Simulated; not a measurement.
# AgP2 (P2_1/c): Bi_P, q = 0

Aim: the structure, spin and electronic states of Bi_P in AgP2 (P2_1/c) with charge 0. The model is a cell of 48 host atoms with 1 P taken out and 1 Bi put in.

Calculated with an electronic-structure code; plane-wave PAW DFT, PBEsol; relaxation and single points of a defect supercell.

## (1) Set-up

The cell holds 48 atoms: 16 Ag, 31 P and 1 Bi. Cell: a = 12.702 Å, b = 9.214 Å, c = 12.702 Å, α = 114.0°, β = 133.4°, γ = 91.4°. It derives from AgP2 (space group P2_1/c). Nearest the centre at fractional (0.258, 0.505, 0.345): Bi30 at 0.00 Å, P37 at 2.20 Å, P34 at 2.21 Å, P21 at 2.23 Å, Ag16 at 2.46 Å, P46 at 3.31 Å, P25 at 3.47 Å, P27 at 3.47 Å.

Known beforehand: the electronic dielectric constant, principal values (14.66, 15.66, 16.75), and the static one, (15.10, 17.79, 16.13), computed on the host (DFPT, PBEsol).

The cell's shortest repeat is 9.2 Å.

## (2) Relaxing the atoms, PBEsol

Each atom starts 0.05 Å or so off its site in a random direction. Forces are taken at the zone centre alone.

File q0.relax/input.yaml:

```yaml
crystal:
  lattice:
    - [-9.24036559, 5.0204456, 7.12328091]
    - [3.04532869, -5.0204456, 7.10123043]
    - [9.24036559, 5.0204456, -7.12328091]
  atoms:
    - { symbol: Ag, position: [0.07277896, 0.47943383, 0.45230513] }
    - { symbol: Ag, position: [0.07277896, 0.97943383, 0.95230513] }
    - { symbol: Ag, position: [0.57277896, 0.47943383, 0.95230513] }
    - { symbol: Ag, position: [0.57277896, 0.97943383, 0.45230513] }
    - { symbol: Ag, position: [0.4728713, 0.27056617, 0.34334513] }
    - { symbol: Ag, position: [0.4728713, 0.77056617, 0.84334513] }
    - { symbol: Ag, position: [0.9728713, 0.27056617, 0.84334513] }
    - { symbol: Ag, position: [0.9728713, 0.77056617, 0.34334513] }
    - { symbol: Ag, position: [0.42722104, 0.02056617, 0.54769487] }
    - { symbol: Ag, position: [0.42722104, 0.52056617, 0.04769487] }
    - { symbol: Ag, position: [0.92722104, 0.02056617, 0.04769487] }
    - { symbol: Ag, position: [0.92722104, 0.52056617, 0.54769487] }
    - { symbol: Ag, position: [0.0271287, 0.22943383, 0.65665487] }
    - { symbol: Ag, position: [0.0271287, 0.72943383, 0.15665487] }
    - { symbol: Ag, position: [0.5271287, 0.22943383, 0.15665487] }
    - { symbol: Ag, position: [0.5271287, 0.72943383, 0.65665487] }
    - { symbol: P, position: [0.16018858, 0.25489508, 0.49687792] }
    - { symbol: P, position: [0.16018858, 0.75489508, 0.99687792] }
    - { symbol: P, position: [0.66018858, 0.25489508, 0.99687792] }
    - { symbol: P, position: [0.66018858, 0.75489508, 0.49687792] }
    - { symbol: P, position: [0.24198285, 0.49510492, 0.15529351] }
    - { symbol: P, position: [0.24198285, 0.99510492, 0.65529351] }
    - { symbol: P, position: [0.74198285, 0.49510492, 0.65529351] }
    - { symbol: P, position: [0.74198285, 0.99510492, 0.15529351] }
    - { symbol: P, position: [0.33981142, 0.24510492, 0.50312208] }
    - { symbol: P, position: [0.33981142, 0.74510492, 0.00312208] }
    - { symbol: P, position: [0.83981142, 0.24510492, 0.00312208] }
    - { symbol: P, position: [0.83981142, 0.74510492, 0.50312208] }
    - { symbol: P, position: [0.25801715, 0.00489508, 0.84470649] }
    - { symbol: P, position: [0.25801715, 0.50489508, 0.34470649] }
    - { symbol: P, position: [0.75801715, 0.00489508, 0.34470649] }
    - { symbol: P, position: [0.75801715, 0.50489508, 0.84470649] }
    - { symbol: P, position: [0.03504972, 0.01549928, 0.74790175] }
    - { symbol: P, position: [0.03504972, 0.51549928, 0.24790175] }
    - { symbol: P, position: [0.53504972, 0.01549928, 0.24790175] }
    - { symbol: P, position: [0.53504972, 0.51549928, 0.74790175] }
    - { symbol: P, position: [0.23240247, 0.23450072, 0.26955044] }
    - { symbol: P, position: [0.23240247, 0.73450072, 0.76955044] }
    - { symbol: P, position: [0.73240247, 0.23450072, 0.76955044] }
    - { symbol: P, position: [0.73240247, 0.73450072, 0.26955044] }
    - { symbol: P, position: [0.46495028, 0.48450072, 0.25209825] }
    - { symbol: P, position: [0.46495028, 0.98450072, 0.75209825] }
    - { symbol: P, position: [0.96495028, 0.48450072, 0.75209825] }
    - { symbol: P, position: [0.96495028, 0.98450072, 0.25209825] }
    - { symbol: P, position: [0.26759753, 0.26549928, 0.73044956] }
    - { symbol: P, position: [0.26759753, 0.76549928, 0.23044956] }
    - { symbol: P, position: [0.76759753, 0.26549928, 0.23044956] }
    - { symbol: P, position: [0.76759753, 0.76549928, 0.73044956] }
  supercell: [1, 1, 1]
  defects: [{ substitution: { at: 29, symbol: Bi } }]
basis:
  ecutwfc: 420
  xc_grid: 2
hamiltonian:
  xc: pbesol
kpoints:
  mp_grid: { grid: [1, 1, 1] }
scf:
  occupations: { method: fixed }
  max_iter: 100
output:
  forces: true
  charged_corrections:
    epsilon: [[14.66, 0.0, -0.04], [0.0, 16.75, 0.0], [-0.04, 0.0, 15.66]]
    static_epsilon: [15.1, 17.79, 16.13]
relax:
  f_tol: 0.02
  max_steps: 80
  random_displacement: { amplitude: 0.05, seed: 2218 }
checkpoint:
  write: "../q0.relax.run"
  compress: false
  write_wavefunctions: true
  write_every: 100000
```

The run is started by

```
> dft run input.yaml --threads 4 --pin off --max-ram 6594MiB --backend cpu --events-out ev --progress --plain --runs-dir out
```

Numbers of over 12 decimals in the logs are rounded to 6 here.

What it wrote:

```text
[... repeated set-up lines and file paths are left out, and long positions are rounded to six places ...]
Engine: dft, x86_64-unknown-linux-gnu
Pseudopotentials: kind: paw
Pseudopotential: Ag, paw, valence charge 19, recommended cutoff 420 eV (normal), Ag.paw
Pseudopotential: P, paw, valence charge 5, recommended cutoff 420 eV (normal), P.paw
Pseudopotential: Bi, paw, valence charge 15, recommended cutoff 420 eV (normal), Bi.paw
Functional definition: PBEsol
  exchange = pbesol_x
  correlation = pbesol_c
Crystal: 48 atoms, lattice volume = 876.677 Å³
Basis set: ecut = 420 eV, 17181 PW (Γ), exchange–correlation on 180×128×180 points (8 copies of the dense FFT grid, shifted against one another)
Bands: 285, of which v1, the nominal top of the filled ones, is band 237 counted from 1 (236 counted from 0)
Symmetry: 1 space group operations
k-points: 1
Non-local potential: Ag, projectors of the file, l = 0: 3, l = 1: 2, l = 2: 2, l = 3: 1
Non-local potential: P, projectors of the file, l = 0: 2, l = 1: 2, l = 2: 2
Non-local potential: Bi, projectors of the file, l = 0: 2, l = 1: 2, l = 2: 2, l = 3: 2
PAW form: soft (Blöchl's): semilocal exchange-correlation on the pseudo side does not see the compensation charge
PAW frozen core: Ag, regenerated for the run's functional, and the local potential with it (the file was generated under x = pbe(κ = 0.804, μ = 0.219515), c = pbe(β = 0.066725))
PAW frozen core: P, regenerated for the run's functional, and the local potential with it (the file was generated under x = pbe(κ = 0.804, μ = 0.219515), c = pbe(β = 0.066725))
PAW frozen core: Bi, regenerated for the run's functional, and the local potential with it (the file was generated under x = pbe(κ = 0.804, μ = 0.219515), c = pbe(β = 0.066725))
PAW one-centre angular grid: Ag, 590 points (default); XC on 64 Gauss nodes
PAW one-centre angular grid: P, 110 points (default); XC on 64 Gauss nodes
PAW one-centre angular grid: Bi, 590 points (default); XC on 64 Gauss nodes
Initial density: superposition of atomic densities (neutral atoms: chi_scale 0, normalization atom), corrected by the library's trained network
Initial wavefunctions: pseudopotential atomic-orbital guess
Functional: x = pbesol(κ = 0.804, μ = 0.123457), c = pbesol(β = 0.046)
SCF iter   1: F=—  HF=-155535.782920 eV  |F-HF|=—  |Δ(HF+E_count)|=         —  Δρ=6.55e-3  dr2=4.07e-1  ethr=1.77e-3  ⟨swp⟩=6.0  Hψ=992  notcnv=0  defer=45
preconditioner: auto → Resta (q_TF=auto, 2.463 Å⁻¹)  ε∞=8.4  [insulator: Δε(μ)=1.031 eV  Ē_g=8.467 eV  n_scr=214 (ndim 8)  ℏωp=23.0 eV  f_vac=0.001  ε∞_Penn≈8.4]
SCF iter   2: F=—  HF=-155535.687523 eV  |F-HF|=—  |Δ(HF+E_count)|=   9.54e-2  Δρ=2.67e-3  dr2=9.18e-2  ethr=8.59e-5  ⟨swp⟩=3.0  Hψ=454  notcnv=0  defer=46
SCF iter   3: F=—  HF=-155535.668326 eV  |F-HF|=—  |Δ(HF+E_count)|=   1.92e-2  Δρ=1.00e-3  dr2=1.19e-2  ethr=1.94e-5  ⟨swp⟩=3.0  Hψ=418  notcnv=0  defer=46
SCF iter   4: F=—  HF=-155535.665718 eV  |F-HF|=—  |Δ(HF+E_count)|=   2.61e-3  Δρ=2.54e-4  dr2=6.91e-4  ethr=2.51e-6  ⟨swp⟩=3.0  Hψ=396  notcnv=0  defer=46
SCF iter   5: F=—  HF=-155535.666107 eV  |F-HF|=—  |Δ(HF+E_count)|=   3.89e-4  Δρ=9.99e-5  dr2=1.03e-4  ethr=1.46e-7  ⟨swp⟩=2.0  Hψ=416  notcnv=0  defer=46
SCF iter   6: F=—  HF=-155535.666115 eV  |F-HF|=—  |Δ(HF+E_count)|=   8.01e-6  Δρ=5.16e-5  dr2=2.45e-5  ethr=2.18e-8  ⟨swp⟩=2.0  Hψ=480  notcnv=0  defer=46
SCF iter   7: F=-155535.666113 eV  HF=-155535.666113 eV  |F-HF|=1.38e-7  |Δ(HF+E_count)|=   2.12e-6  Δρ=1.25e-5  dr2=1.13e-6  ethr=2.11e-9  ⟨swp⟩=5.0  Hψ=925  notcnv=0
SCF 1 converged in 7 iterations: F = -155535.666113 eV  dr2 = 1.13e-6
  greatest PAW one-centre occupation: 1.001 electrons in one spin orbital (limit 2), on the Ag atom at site 13 (counted from 0), in its partial waves of l = 0
relax step   1: F+E_penalty+E_count = -155535.66611281 eV  Δ(F+E_penalty+E_count) = +0.000e0 eV  max|allowed force component| = 5.965e0 eV/Å  Δτ_max = 0.0000 Å  (7 SCF iters, dr2 threshold 1.00e-5 eV, accepted)
[... the SCF cycles and remarks between the steps are left out from here to the last step ...]
relax step   2: F+E_penalty+E_count = -155539.25434989 eV  Δ(F+E_penalty+E_count) = -3.588e0 eV  max|allowed force component| = 1.660e0 eV/Å  Δτ_max = 0.1913 Å  (6 SCF iters, dr2 threshold 1.00e-4 eV, accepted)
relax step   3: F+E_penalty+E_count = -155540.17638917 eV  Δ(F+E_penalty+E_count) = -9.220e-1 eV  max|allowed force component| = 6.739e-1 eV/Å  Δτ_max = 0.1948 Å  (5 SCF iters, dr2 threshold 1.00e-4 eV, accepted)
relax step   4: F+E_penalty+E_count = -155540.44463706 eV  Δ(F+E_penalty+E_count) = -2.682e-1 eV  max|allowed force component| = 5.012e-1 eV/Å  Δτ_max = 0.2000 Å  (6 SCF iters, dr2 threshold 3.52e-5 eV, accepted)
relax step   5: F+E_penalty+E_count = -155540.55141886 eV  Δ(F+E_penalty+E_count) = -1.068e-1 eV  max|allowed force component| = 1.298e-1 eV/Å  Δτ_max = 0.1355 Å  (5 SCF iters, dr2 threshold 4.14e-5 eV, accepted)
relax step   6: F+E_penalty+E_count = -155540.56375812 eV  Δ(F+E_penalty+E_count) = -1.234e-2 eV  max|allowed force component| = 9.498e-2 eV/Å  Δτ_max = 0.0451 Å  (7 SCF iters, dr2 threshold 1.13e-6 eV, accepted)
relax step   7: F+E_penalty+E_count = -155540.56697715 eV  Δ(F+E_penalty+E_count) = -3.219e-3 eV  max|allowed force component| = 8.564e-2 eV/Å  Δτ_max = 0.0527 Å  (7 SCF iters, dr2 threshold 6.05e-7 eV, accepted)
relax step   8: F+E_penalty+E_count = -155540.56755760 eV  Δ(F+E_penalty+E_count) = -5.805e-4 eV  max|allowed force component| = 3.329e-2 eV/Å  Δτ_max = 0.0306 Å  (5 SCF iters, dr2 threshold 3.93e-6 eV, accepted)
SCF iter   1: F=—  HF=-155540.570089 eV  |F-HF|=—  |Δ(HF+E_count)|=         —  Δρ=5.93e-4  dr2=2.14e-3  ethr=4.17e-6  ⟨swp⟩=6.0  Hψ=658  notcnv=0  defer=46
SCF iter   2: F=—  HF=-155540.569591 eV  |F-HF|=—  |Δ(HF+E_count)|=   4.97e-4  Δρ=3.29e-4  dr2=6.36e-4  ethr=4.52e-7  ⟨swp⟩=3.0  Hψ=486  notcnv=0  defer=46
SCF iter   3: F=—  HF=-155540.569440 eV  |F-HF|=—  |Δ(HF+E_count)|=   1.52e-4  Δρ=6.17e-5  dr2=3.54e-5  ethr=1.34e-7  ⟨swp⟩=2.0  Hψ=463  notcnv=0  defer=46
SCF iter   4: F=—  HF=-155540.569853 eV  |F-HF|=—  |Δ(HF+E_count)|=   4.13e-4  Δρ=2.86e-5  dr2=8.03e-6  ethr=7.46e-9  ⟨swp⟩=2.0  Hψ=477  notcnv=0  defer=46
SCF iter   5: F=—  HF=-155540.569852 eV  |F-HF|=—  |Δ(HF+E_count)|=   1.19e-6  Δρ=8.19e-6  dr2=9.43e-7  ethr=1.69e-9  ⟨swp⟩=2.0  Hψ=458  notcnv=0  defer=46
SCF iter   6: F=—  HF=-155540.569852 eV  |F-HF|=—  |Δ(HF+E_count)|=   3.06e-8  Δρ=3.78e-6  dr2=1.96e-7  ethr=1.99e-10  ⟨swp⟩=3.0  Hψ=546  notcnv=0  defer=46
SCF iter   7: F=-155540.569852 eV  HF=-155540.569852 eV  |F-HF|=1.15e-8  |Δ(HF+E_count)|=   1.66e-8  Δρ=1.32e-6  dr2=1.91e-8  ethr=2.11e-11  ⟨swp⟩=4.0  Hψ=897  notcnv=0
SCF 9 converged in 7 iterations: F = -155540.569852 eV  dr2 = 1.91e-8
relax step   9: F+E_penalty+E_count = -155540.56985173 eV  Δ(F+E_penalty+E_count) = -2.294e-3 eV  max|allowed force component| = 1.032e-2 eV/Å  Δτ_max = 0.0181 Å  (7 SCF iters, accepted)
NSCF: frozen V_eff on 1 k-points
the band table was solved once a step of the walk had ended and its energy, with any forces and stress, was formed, with the checks that follow a solve (1148 applications of the Hamiltonian). They found nothing against the state; [...]
SCF converged after 7 iterations
Free energy (F): -155540.569852 eV
Harris-Foulkes:  -155540.569852 eV  (|F-HF|=1.15e-8)
Internal energy: -155540.569852 eV  (E = F + TS)
E sigma→0 (E₀):  -155540.569852 eV
Fermi energy:    10.606522 eV
--- Per-component energies (eV) ---
  E_band       = -5254.482030
  E_kinetic    = 10940.121470
  E_local      = -57417.784903  (includes V_loc(G=0)·N_el)
  E_nonlocal   = 2926.142399
  E_hartree    = 25590.552744
  E_xc         = -4992.867047
  E_vxc        = -5792.700741  (∫ρ·V_xc dr)
  E_paw        = -89033.700114  (= ΣΔE_a)
  E_vpaw       = -7091.365236  (= ΣTr[D̂ρ^β])
  E_aug_tail   = 0.004312  (compensation charges beyond the density's cutoff)
  E_ewald      = -43559.721267
  E_core_change = 6.682555  (= ΣΔE_core)
  E_smearing   = -0.000000  (= −TS)
  E_closure    = 0.000000  (closes the sum)
  Σ components = -155540.569852   (vs F -155540.569852, Δ=0.00e0)
--- Forces (eV/Å), atoms counted from 1 ---
  atom   1  Ag     0.00014860    -0.00139030     0.00016421
  atom   2  Ag     0.00084811     0.00482340    -0.00153059
  [... 2 atoms left out ...]
  atom   5  Ag     0.00212702    -0.00028866    -0.00287203
  [... 10 atoms left out ...]
  atom  16  Ag    -0.00298906     0.00733306    -0.00542681
  [... 4 atoms left out ...]
  atom  21  P     -0.00744845     0.00627191    -0.00224745
  [... 3 atoms left out ...]
  atom  25  P     -0.00892988    -0.00959957     0.00556928
  [... 1 atom left out ...]
  atom  27  P     -0.00672241     0.00528413    -0.00298241
  [... 2 atoms left out ...]
  atom  30  Bi     0.00468544    -0.00396790     0.00254456
  [... 3 atoms left out ...]
  atom  34  P      0.00282727     0.00337201    -0.00354228
  [... 2 atoms left out ...]
  atom  37  P     -0.00012901     0.01031784    -0.00180037
  [... 8 atoms left out ...]
  atom  46  P     -0.00433836    -0.00172137     0.00176606
  [... 2 atoms left out ...]
  max |Σ_I F_I| component: 9.74e-6 eV/Å
--- Band table (eV) ---
  k-point 0: bands = ["-81.4306", "-81.3657", "-81.3360", "-81.3272", [... 277 left out ...] "15.3758", "15.5175", "15.5561", "15.5954"]
--- Relaxed structure (9 steps of the walk, 9 accepted, 0 SCFs on fresh bases) ---
  F+E_penalty+E_count = -155540.56985173 eV   max|allowed force component| = 1.032e-2 eV/Å
  atoms:
    - { symbol: Ag, position: [0.076415, 0.483828, 0.457269] }
    - { symbol: Ag, position: [0.078844, 0.996750, 0.956522] }
    [... 2 atoms left out ...]
    - { symbol: Ag, position: [0.470592, 0.259401, 0.335947] }
    [... 10 atoms left out ...]
    - { symbol: Ag, position: [0.603680, 0.781502, 0.751954] }
    [... 4 atoms left out ...]
    - { symbol: P, position: [0.236555, 0.499191, 0.137041] }
    [... 3 atoms left out ...]
    - { symbol: P, position: [0.346978, 0.233741, 0.512714] }
    [... 1 atom left out ...]
    - { symbol: P, position: [0.837780, 0.245366, 0.007185] }
    [... 2 atoms left out ...]
    - { symbol: Bi, position: [0.288304, 0.546484, 0.386669] }
    [... 3 atoms left out ...]
    - { symbol: P, position: [0.008525, 0.523113, 0.239699] }
    [... 2 atoms left out ...]
    - { symbol: P, position: [0.241273, 0.215941, 0.278550] }
    [... 8 atoms left out ...]
    - { symbol: P, position: [0.266391, 0.770982, 0.221310] }
    [... 2 atoms left out ...]
```

It took 20 s on 4 threads of AMD EPYC 9R45, shared host; peak memory 1.3 GiB.

Relaxation path:

```tsv
step	energy less that of the first step (eV)	largest force component (eV/Å)
1	0.0000	5.9646
2	-3.5882	1.6600
3	-4.5103	0.6739
4	-4.7785	0.5012
5	-4.8853	0.1298
6	-4.8976	0.0950
7	-4.9009	0.0856
8	-4.9014	0.0333
9	-4.9037	0.0103
```

The atoms that moved most (Å, from the sites as typed, ahead of the random displacement, the mean shift of all atoms taken out):

```tsv
atom	dx	dy	dz	length
Ag16	0.328	0.596	0.234	0.719
Bi30	0.230	0.149	0.210	0.345
P34	0.188	-0.218	-0.079	0.298
P37	-0.059	0.178	-0.135	0.231
P21	-0.110	-0.144	0.118	0.217
Ag9	-0.076	0.062	-0.170	0.196
Ag8	-0.005	-0.188	0.010	0.188
Ag6	-0.046	-0.021	-0.166	0.173
```

The largest force component ends at 0.0103 eV/Å, within the tolerance of 0.02 eV/Å. The energy fell by 4.90 eV, counted from the randomly displaced start.

Neighbours of Bi30 at the end:

```tsv
atom	distance (Å)
P21	2.583
P34	2.583
P37	2.627
Ag16	2.849
P46	3.395
Ag1	3.471
Ag9	3.520
P42	3.542
P41	3.567
P36	3.597
```

[end of part 1 of 2]

[Logs are printed without paths, hosts, clocks, repeated set-up lines and the standing remarks that a program may print on its own settings, such as how far it seeks lower states.]

[Hosts, paths, dates, database ids (printed as entryN), source tags and the programs' standing remarks are cut or masked in the printed files.]

[A defect's name tells the site on which it was built; relaxed atoms can leave that site.]

[For some hosts the program warned that the k-mesh of the response run may be too coarse for force constants and the static dielectric constant; such warnings are not shown here.]
